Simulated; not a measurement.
# The substitutional impurity Hf_Zn in ZnO (P6_3mc) at charge −1, part 2 of 2

How does the lattice of ZnO (P6_3mc) respond to Hf_Zn at charge −1, and which states lie at the filling edge? The model is a cell of 72 host atoms with 1 Zn taken out and 1 Hf put in.

Plane-wave PAW DFT, r2SCAN; relaxation and single points of a defect supercell at fixed charge in a uniform background.

So far: The starting structure; Relaxing the atoms, r2SCAN.

### Step 3. Single point on the relaxed structure

Level of this step: plane-wave PAW DFT, r2SCAN; single point of a charged defect supercell on the structure relaxed with r2SCAN; PAW set soft_1.

Defect states can disperse in a cell of this size, so the energy is taken again at a 2×2×2 shifted mesh, on the relaxed structure. This run also reports how far each state near the gap is spread, and the spin density at the nuclei.

The sampling is now a 2×2×2 shifted mesh.

The input, qm1_M1.point/input.yaml:

```yaml
crystal:
  checkpoint: "../qm1_M1.relax.run"
  host: checkpoint
total_charge: -1
basis:
  ecutwfc: 500
  xc_grid: 2
hamiltonian:
  xc: r2scan
  pseudopotentials: { kind: paw, paw: { folder: soft_1 } }
kpoints:
  mp_grid: { grid: [2, 2, 2], shift: [0.5, 0.5, 0.5] }
magnetization:
  spin_polarized: true
  initial_magnetization: 1
  spin_locking: { lock_magnetization: hard }
scf:
  occupations: { method: fermi_dirac, width: 0.01 }
  max_iter: 60
output:
  forces: true
  eigenvalues: true
  charged_corrections:
    epsilon: [5.3, 5.3, 5.34]
    static_epsilon: [10.07, 10.07, 10.93]
    defect_position: [0.444444, 0.555556, 0.500209]
  eigenstates: { localisation: true }
  populations: true
  efg: {}
checkpoint:
  read: "../qm1_M1.relax.run"
  write: "../qm1_M1.point.run"
  compress: false
  write_wavefunctions: false
  write_every: 100000
```

Command:

```sh
$ dft run input.yaml --threads 4 --pin off --max-ram 15073MiB --backend cpu --events-out ev --progress --plain --runs-dir out
```

Numbers of over 12 decimals in the logs are rounded to 6 here.

Output:

```text
[...]
crystal.checkpoint: the structure is that of <dir>, a `relax` run, at its step 7: its result, under r2scan at a charge of -1 e; 72 atoms read, 0 with a starting moment; crystal.structure_sha256 for this input is
Hf: output.efg is read without spin–orbit coupling, which moves field gradients at and beside such atoms by some per cent and up to a factor of two; PAW files take it under magnetization.noncollinear and magnetization.spin_orbit
[...]
Crystal: 72 atoms, lattice volume = 850.248 Å³
Basis set: ecut = 500 eV, 21561 PW (Γ), exchange–correlation on 144×144×160 points (8 copies of the dense FFT grid, shifted against one another)
Bands: 404, of which v1, the nominal top of the filled ones, is band 332 counted from 1 (331 counted from 0)
Symmetry: 1 space group operations
[...]
k-points: 4 of 8 (time reversal used)
[...]
Stability of the state it starts from, as read at its close in the collinear treatment: not read, because the mixer in use, unlike msr1, does not test its closes by its own steps (another_mixer); its run was given moments
Starting moments: Σ|m| = 1 μB on 72 of 72 sites; this step starts from the density that it was given
[...]
SCF iter  12: F=-152617.592988 eV  HF=-152617.592988 eV  |F-HF|=5.70e-9  |Δ(HF+E_count)|=   4.77e-9  Δρ=7.10e-7 (↑7.10e-7 ↓6.92e-7)  dr2=1.17e-8  dr2_τ=6.00e-11  dr2_m=1.20e-10  M=1.000 μB ∫|m|=1.044 μB  ethr=4.68e-12  ⟨swp⟩=3.0  Hψ=8564  notcnv=0
SCF 1 converged in 12 iterations: F = -152617.592988 eV  dr2 = 1.17e-8
[...]
this state was not tested for a lower state beside it, because the mixer in use, unlike msr1, does not test its closes by its own steps (another_mixer; see scf.mixing.algorithm and scf.lower_state_search)
SCF converged after 12 iterations
Magnetization: 1.0000 μB (332.0000 up, 331.0000 down)
Absolute magnetization: 1.0587 μB (∫|ρ↑−ρ↓|, with the PAW one-centre terms)
[...]
Per-site moments (μB) at R_I (Å): [(0.00150098, 0.808729), (0.00205327, 0.810543), (0.012062, 0.803591), [... 69 left out ...]
Free energy (F): -152617.592988 eV
[...]
Internal energy: -152617.592852 eV  (E = F + TS)
E sigma→0 (E₀):  -152617.592920 eV
Entropy (-TS):   -0.000136 eV (-0.002 meV/atom)
Fermi energy:    10.569983 (↑ 10.639817, ↓ 10.185136) eV
[...]
--- Forces (eV/Å), atoms counted from 1 ---
  atom   1  Zn     0.02807075    -0.01513610    -0.00577458
  atom   2  Zn     0.00659685    -0.02129837     0.02181443
  [... 8 atoms left out ...]
  atom  11  O      0.00825519    -0.05818933     0.01312841
  [... 1 atom left out ...]
  atom  13  Zn    -0.03243880     0.04603402    -0.00133267
  [... 21 atoms left out ...]
  atom  35  O     -0.05721959     0.05193314    -0.04783030
  atom  36  O      0.02914028     0.01365282     0.05924973
  atom  37  Zn     0.04425080    -0.00295593    -0.00617393
  atom  38  Hf     0.04120395     0.00370477     0.08705534
  [... 1 atom left out ...]
  atom  40  O     -0.01876124    -0.01536592    -0.00803390
  [... 2 atoms left out ...]
  atom  43  O      0.07205269     0.00817620    -0.01973299
  [... 1 atom left out ...]
  atom  45  Zn    -0.03890305     0.01614328     0.01220591
  [... 16 atoms left out ...]
  atom  62  Zn     0.02061751    -0.04372565     0.00644164
  [... 10 atoms left out ...]
  max |Σ_I F_I| component: 3.55e-3 eV/Å
--- PAW observables at the nuclei: V_zz in 10²¹ V/m², potentials from the cell's mean, atoms counted from 1 ---
  [... 20 lines on atoms farther from the defect left out ...]
  atom  11  O  V_zz =    -2.509683   η = 0.4172   by run symmetry: allowed
            electrostatic potential = -623.725205 V   contact ρ = 2156.799718 e/Å³   contact ρ_s (e/Å³): all electrons +0.414975, valence +0.410717
  [... 2 lines on atoms farther from the defect left out ...]
  atom  13  Zn V_zz =    +5.368829   η = 0.1498   by run symmetry: allowed
[...]
atom  35  O  V_zz =    -2.492886   η = 0.3434   by run symmetry: allowed
[...]
atom  36  O  V_zz =    -0.209904   η = 0.5478   by run symmetry: allowed
[...]
atom  37  Zn V_zz =    +5.101878   η = 0.1303   by run symmetry: allowed
[...]
atom  38  Hf V_zz =   +11.074386   η = 0.1559   by run symmetry: allowed
[...]
atom  40  O  V_zz =    -1.777009   η = 0.2036   by run symmetry: allowed
[...]
atom  43  O  V_zz =    -2.449685   η = 0.4247   by run symmetry: allowed
[...]
atom  45  Zn V_zz =    +5.256515   η = 0.1434   by run symmetry: allowed
[...]
atom  62  Zn V_zz =    +5.080666   η = 0.0656   by run symmetry: allowed
[...]
F Makov-Payne    = n/a  (the rows are of the electrons' constant alone; dft place-levels tells what screens the charge)
[...]
--- Band table (eV; the first three rows and the last of 8) ---
[...]
[... further k-points left out ...]
--- Löwdin populations: 72 sites ---
  site symbol       q [e]    m [muB]
     0     Zn     10.5581     0.0157
     1     Zn     10.5695     0.0212
  [... 8 atoms left out ...]
    10      O      7.0314     0.0092
  [... 1 atom left out ...]
    12     Zn     10.5804     0.0267
  [... 21 atoms left out ...]
    34      O      7.0341     0.0072
    35      O      7.3020     0.0130
    36     Zn     10.5704     0.0184
    37     Hf     24.7775     0.0385
  [... 1 atom left out ...]
    39      O      7.0261     0.0096
  [... 2 atoms left out ...]
    42      O      7.0323     0.0095
  [... 1 atom left out ...]
    44     Zn     10.5769     0.0254
  [... 16 atoms left out ...]
    61     Zn     10.5582     0.0115
  [... 10 atoms left out ...]
  spilling = 0.008922 (of n_electrons = 663.000000)
```

The job ended after 7.8 min (4 threads of Arm Neoverse V2, shared host; peak memory 8.4 GiB; 29 min of CPU time).

Under r2SCAN at a 2×2×2 shifted mesh the largest force component on this structure is 0.10 eV/Å.

States next to the filling edge at the first k-point, on the run's own zero (eigenstates.tsv). The participation number counts the atoms that a state is spread over, of 72; bands count from 0.

```csv
spin,band,energy (eV),occupation,participation,largest share on,share
down,325,6.853,1.00,47.9,O15,0.04
down,326,6.868,1.00,50.3,O31,0.05
down,327,6.883,1.00,45.0,O63,0.04
down,328,7.012,1.00,51.6,O20,0.04
down,329,7.103,1.00,44.7,O55,0.04
down,330,9.808,1.00,70.7,O36,0.02
down,331,10.635,0.00,57.3,Zn34,0.03
down,332,10.730,0.00,59.1,O19,0.03
down,333,10.975,0.00,69.4,O47,0.02
down,334,11.546,0.00,56.2,O8,0.03
down,335,11.662,0.00,59.2,Hf38,0.03
up,326,6.849,1.00,51.1,O31,0.05
up,327,6.866,1.00,46.2,O31,0.04
up,328,6.991,1.00,51.7,O20,0.04
up,329,7.084,1.00,44.6,O55,0.05
up,330,9.765,1.00,70.6,O36,0.02
up,331,10.575,1.00,57.1,Zn34,0.03
up,332,10.703,0.00,59.2,O19,0.03
up,333,10.932,0.00,69.1,O40,0.02
up,334,11.490,0.00,56.0,O8,0.03
up,335,11.633,0.00,59.4,Hf38,0.03
up,336,12.105,0.00,3.6,Hf38,0.51
```

Löwdin populations of the atoms near the centre, and their excess over far atoms of the same element, which can also hold differences between inequivalent host sites (the log counts sites from 0):

```csv
atom,distance from the centre (Å),electrons,excess
Hf38,0.11,24.778,-
O40,1.86,7.026,-0.302
O43,1.99,7.032,-0.296
O35,1.99,7.034,-0.294
O11,2.01,7.031,-0.297
O36,3.08,7.302,-0.026
Zn37,3.28,10.570,0.009
Zn45,3.28,10.577,0.016
```

The atoms' spheres hold 0.45 of the 1 μB, none over 0.02 μB.

Isotropic hyperfine couplings from the contact spin densities (Fermi contact term with core polarisation, no dipolar part), the largest:

```csv
atom,isotope,distance from the centre (Å),contact spin density (e/Å³),A (MHz)
O36,17O,3.08,0.801,-71.9
Zn34,67Zn,5.13,1.51,62.7
O8,17O,3.78,0.673,-60.4
O15,17O,4.98,0.654,-58.7
O72,17O,3.77,0.651,-58.5
O47,17O,4.97,0.637,-57.2
Hf38,177Hf,0.11,2.08,56.0
O51,17O,4.99,0.608,-54.6
Zn70,67Zn,3.32,1.25,52.0
Zn6,67Zn,3.34,1.24,51.5
```

### Step 4. What came out

```json
{"charge": "−1", "total moment": "1.00 μB, locked in the input", "energy gained in the first finished relaxation of this state as set up": "1.69 eV, from the randomly displaced start", "largest displacement from the ideal sites": "0.16 Å", "neighbours of Hf38": "O 1.96, O 1.96, O 1.97, O 1.97, O 2.96, Zn 3.24, Zn 3.24, Zn 3.25 Å", "move of Hf38 off its site": "0.11 Å", "states at the filling edge": "highest filled above lowest empty"}
```

At charge −1 the cell relaxes by 1.69 eV from its start (a figure that depends in part on that start) in its first finished relaxation; after the last one (r2SCAN) atoms stand up to 0.16 Å from the ideal sites. The energy fell by 1.692 eV from the randomly displaced start; against the sites as typed, O36 ends farthest off, by 0.16 Å, once the mean shift is taken out. Under r2SCAN at a 2×2×2 shifted mesh, the highest filled level lies above the lowest empty one, over k-points or spin channels, under a smearing of 0.01 eV. Under r2SCAN the spin or a carrier reads as spread out; as far as it is, those hyperfine couplings shrink as the cell grows and aren't those of a centre alone. What this leaves open: r2SCAN makes the gap too small and tends to spread out bound carriers; spin–orbit coupling, which can matter with heavy atoms, is left out.

[Logs are printed without paths, hosts, clocks, repeated set-up lines and the standing remarks that a program may print on its own settings, such as how far it seeks lower states.]

[Hosts, paths, dates, database ids (printed as entryN), source tags and the programs' standing remarks are cut or masked in the printed files.]

[A defect's name tells the site on which it was built; relaxed atoms can leave that site.]

[For some hosts the program warned that the k-mesh of the response run may be too coarse for force constants and the static dielectric constant; such warnings are not shown here.]
